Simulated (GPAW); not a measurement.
## CsBr (Pm-3m): refractive index against wavelength

The refractive index of CsBr (Pm-3m) below the direct gap (4.53 eV on the mesh) is read from one computed spectrum, n = √(Re ε).

Cell: a, b, c = 4.286, 4.286, 4.286 Å (primitive vectors), 2 atoms.

Method: GPAW 26.7.0, PBE, RPA, k-mesh 8×8×8, local fields up to 60 eV, Lorentzian half width 0.15 eV.

Launch of the response step: `OMP_NUM_THREADS=1 python df.py`. The run took 97 s, its band step included, on 1 thread of Arm Neoverse V1 (shared host).

| wavelength (nm) | photon energy E (eV) | n |
| --- | --- | --- |
| 1064 | 1.165 | 1.6941 |
| 850 | 1.459 | 1.7004 |
| 700 | 1.771 | 1.7089 |
| 633 | 1.959 | 1.7149 |
| 532 | 2.331 | 1.7295 |
| 450 | 2.755 | ? |
| 405 | 3.061 | 1.7704 |

In the single-oscillator model n² − 1 = E₀E_d/(E₀² − E²), so 1/(n² − 1) = E₀/E_d − E²/(E₀E_d) is linear in E².

Working, on the rows shown:

| x = E² (eV²) | y = 1/(n² − 1) |
| --- | --- |
| 1.35784 | 0.534767 |
| 2.12762 | 0.52872 |
| 3.13716 | 0.520741 |
| 3.83641 | 0.51523 |
| 5.43137 | 0.502217 |
| 9.37179 | 0.468534 |

Means: x̄ = 4.2104, ȳ = 0.5117. Σ(x − x̄)(y − ȳ) = -0.3466, Σ(x − x̄)² = 41.9. Slope = -0.3466 / 41.9 = -0.008274; intercept = ȳ − slope · x̄ = 0.54654. Turned back into n, the line misses the rows shown by at most 0.00071.

Task: Fill in the last column of the withheld row.

Result: At x = 7.5912 the line gives y = 0.48373, that is 1.7514. The run gave 1.7510, so the interpolation is off by 0.00036, 0.5 % of the range in the table.

Refitted with all rows, the slope is -0.008257 and the intercept 0.5465. These give E₀ = √(intercept/−slope) = 8.14 eV and E_d = E₀/intercept = 14.9 eV; E₀ is 1.8 times the direct gap. The electronic limit at long wavelengths, without lattice vibrations, is n = √(1 + 1/intercept) = 1.682. The cell comes from an older database entry, whose edges can be off by a per cent or so. Excitons are left out; PBE gaps are as a rule too small. The values come from a sum over the points of one k-mesh and carry its error, which grows as the direct gap shrinks. Spin-orbit coupling is left out.
